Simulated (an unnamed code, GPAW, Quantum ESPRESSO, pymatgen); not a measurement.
# Mg2Si: is the PBE cell converged?, part 2 of 2

A determination of Mg2Si (Inorganic Materials (USSR) (see: Izv.Akad.Nauk, Neorg.Mater.) 1 989 1965; from the Crystallography Open Database) has the symmetry Fm-3m by its coordinates and, in the standard setting, a = 6.3380 Å; the temperature isn't stated. Of 1 other database entry left by a screen for date, conditions and known doubts (one for each paper, copies merged, outliers from papers on other subjects dropped), 1 agrees within 0.3 % on the edges; its volume differs by +0.6 %. The runs start from another database entry of the same phase, one of these (a = 6.3500 Å). The calculations give a static lattice, without the thermal and zero-point expansion that the measured cell holds, so a cell somewhat smaller than measured can be the better one. Before PBE is judged against this, how far do numerical settings and the program move its result?

Plane-wave DFT relaxations.

So far. Step 5 (PBE, k-mesh 12×12×12): PBE, k-mesh 12×12×12: volume error +1.3 %, against +1.3 % for PBE; the edges move by 0.00 % at most. Step 6 (PBE, smearing 0.01 eV): PBE, smearing 0.01 eV: volume error +1.3 %, against +1.3 % for PBE; the edges move by 0.00 % at most.

### Step 7. PBE (QE, GBRV)

Level of this step: DFT, PBE, plane waves, GBRV 1.5 ultrasoft potentials, scalar-relativistic, no spin, cell and ions relaxed at zero pressure, no thermal or zero-point expansion (Quantum ESPRESSO).

PBE is run once more in Quantum ESPRESSO, as an independent check.

The input, pw.in:

```
&control
  calculation = 'vc-relax'
  pseudo_dir = './'
  outdir = './tmp'
  disk_io = 'none'
  tstress = .true.
  tprnfor = .true.
  forc_conv_thr = 3.89e-04
  etot_conv_thr = 1.0e-4
  nstep = 60
/
&system
  ibrav = 0
  nat = 3
  ntyp = 2
  ecutwfc = 40
  ecutrho = 240
  occupations = 'smearing'
  smearing = 'fd'
  degauss = 0.00367
/
&electrons
  conv_thr = 1.5e-08
  mixing_beta = 0.4
  electron_maxstep = 120
/
&ions
/
&cell
  press_conv_thr = 0.3
/
ATOMIC_SPECIES
  Mg 24.305 mg_pbe_v1.4.uspp.F.UPF
  Si 28.085 si_pbe_v1.uspp.F.UPF
CELL_PARAMETERS angstrom
  0.00000000 3.17500000 3.17500000
  3.17500000 0.00000000 3.17500000
  3.17500000 3.17500000 0.00000000
ATOMIC_POSITIONS crystal
  Mg 0.25000000 0.25000000 0.25000000
  Mg 0.75000000 0.75000000 0.75000000
  Si 0.00000000 0.00000000 0.00000000
K_POINTS automatic
  9 9 9 0 0 0
```

The run is started by

```
$ OMP_NUM_THREADS=1 mpirun -n 4 pw.x -nk 4 -in pw.in > pw.x.log
```

The log of the run:

```text
     [... banner and references ...]
Program PWSCF v.7.5 starts

          URL

     Parallel version (MPI & OpenMP), running on       4 processor cores
     Number of MPI processes:                 4
     Threads/MPI process:                     1

     MPI processes distributed on     1 nodes
     194190 MiB available memory on the printing compute node when the environment starts

     Current dimensions of program PWSCF are:
[...]
-0.00000000  -0.00000052  -0.00000000           -0.00       -0.08       -0.00
  -0.00000000  -0.00000000  -0.00000052           -0.00       -0.00       -0.08

     Message from routine punch:
     Nothing written, as per user request (disk_io='none')

     [... timings left out ...]
=------------------------------------------------------------------------------=
   JOB DONE.
=------------------------------------------------------------------------------=
[key lines of the parts left out:]
!    total energy              =    -260.27923191 Ry
the Fermi energy is     5.7911 ev
convergence has been achieved in  10 iterations
```

Conventional cell: a = 6.3628 Å (+0.39 %); volume 21.467 Å³ an atom.

PBE (QE, GBRV): volume error +1.2 %, against +1.3 % for PBE; the edges move by 0.03 % at most.

### Step 8. PBE (QE, PseudoDojo)

Another program, Quantum ESPRESSO, with other potentials tests how much of the PBE result belongs to the implementation.

Changes to pw.in since step 7:

```diff
@@ -15,4 +15,4 @@
   ntyp = 2
-  ecutwfc = 40
-  ecutrho = 240
+  ecutwfc = 84
+  ecutrho = 336
   occupations = 'smearing'
@@ -32,4 +32,4 @@
 ATOMIC_SPECIES
-  Mg 24.305 mg_pbe_v1.4.uspp.F.UPF
-  Si 28.085 si_pbe_v1.uspp.F.UPF
+  Mg 24.305 Mg.upf
+  Si 28.085 Si.upf
 CELL_PARAMETERS angstrom
```

The log of the run:

```text
     [... banner and references ...]
[banner, memory and clock lines left out]
Program PWSCF v.7.5 starts

          URL

     Message from routine setup:
     using ibrav=0 with symmetry is DISCOURAGED, use correct ibrav instead

     G-vector sticks info

     bravais-lattice index     =            0
     lattice parameter (alat)  =       8.4851  a.u.
     unit-cell volume          =     431.9742 (a.u.)^3
     number of atoms/cell      =            3
[...]
Total force =     0.000000     Total SCF correction =     0.000000

     Computing stress (Cartesian axis) and pressure

          total   stress  (Ry/bohr**3)                   (kbar)     P=       -0.04
[...]
-0.00000000  -0.00000030  -0.00000000           -0.00       -0.04       -0.00
  -0.00000000  -0.00000000  -0.00000030           -0.00       -0.00       -0.04

     Message from routine punch:
     Nothing written, as per user request (disk_io='none')

     [... timings left out ...]
[key lines of the parts left out:]
!    total energy              =    -246.08217292 Ry
the Fermi energy is     5.9343 ev
convergence has been achieved in  10 iterations
```

Conventional cell: a = 6.3651 Å (+0.43 %); volume 21.489 Å³ an atom.

PBE (QE, PseudoDojo): volume error +1.3 %, against +1.3 % for PBE; the edges move by 0.01 % at most.

### Step 9. PBE (GPAW)

PBE is run once more in GPAW, as an independent check.

An ASE script drives it: GPAW 26.7.0, plane waves to 650 eV, k-mesh 9×9×9, Fermi–Dirac 0.05 eV, symmetry fixed, BFGS on atoms and cell to 0.01 eV/Å.

The run is started by

```
$ OMP_NUM_THREADS=1 mpirun -n 4 gpaw python run.py > run.log
```

The log of the run:

```text
Step     Time          Energy          fmax
BFGS:    0 --:--:--       -9.135589        0.040683
BFGS:    1 --:--:--       -9.135659        0.036407
BFGS:    2 --:--:--       -9.135953        0.000230
converged: True
cell: [ 4.49841  4.49841  4.49841 60.      60.      60.     ]
pressure (GPa): 0.002
```

Conventional cell: a = 6.3617 Å (+0.37 %); volume 21.456 Å³ an atom.

PBE (GPAW): volume error +1.1 %, against +1.3 % for PBE; the edges move by 0.05 % at most.

### Step 10. Side by side

| run | Δa (%) | ΔV (%) | wall time |
| --- | --- | --- | --- |
| PBE | +0.42 | +1.3 | 2.4 s |
| PBE, k-mesh 7×7×7 | +0.41 | +1.2 | 1.5 s |
| PBE, cutoff 600 eV | +0.42 | +1.3 | 2.9 s |
| PBE, k-mesh 12×12×12 | +0.42 | +1.3 | 3.5 s |
| PBE, smearing 0.01 eV | +0.42 | +1.3 | 2.1 s |
| PBE (QE, GBRV) | +0.39 | +1.2 | – |
| PBE (QE, PseudoDojo) | +0.43 | +1.3 | – |
| PBE (GPAW) | +0.37 | +1.1 | – |

The unnamed code times are on 4 threads of Arm Neoverse V2, shared host.

### Step 11. Outcome

| Item | Value |
| --- | --- |
| measured volume | 21.217 Å³ an atom |
| PBE, base settings | 21.486 Å³ an atom (+1.3 %) |
| range over the runs of the table | +1.1 to +1.3 % |

**Reading.** Among the runs of the table, settings and programs move the PBE volume by 0.1 points at most (PBE (GPAW)) and single edges by 0.05 %, against a volume error of +1.3 % in the base run. A denser mesh and a higher cutoff move no edge by more than 0.01 %. Across programs and their potentials the volume differs by -0.1 points (PBE (QE, GBRV)), 0.0 points (PBE (QE, PseudoDojo)) and -0.1 points (PBE (GPAW)); their own cutoffs and meshes weren't tested, so this compares set-ups and not programs. Thermal and zero-point motion add to the measured volume, from a few tenths of a percent in stiff or open networks to a few percent in soft salts, soft metals and crystals of the lightest elements. A static lattice lacks it, so the fair target lies below the measured volume, by an amount that wasn't calculated. The other entries differ from the reference by up to 0.6 % in volume. The series held 13 more runs that this account leaves out, of which 6 used unsound settings on purpose. Their results may lie outside the ranges given here.

[Logs are printed without paths, hosts, clocks, repeated set-up lines and the standing remarks that a program may print on its own settings, such as how far it seeks lower states.]

[Hosts, paths, dates, database ids (printed as entryN), source tags and the programs' standing remarks are cut or masked in the printed files.]

[Quantum ESPRESSO's closing line is left out.]
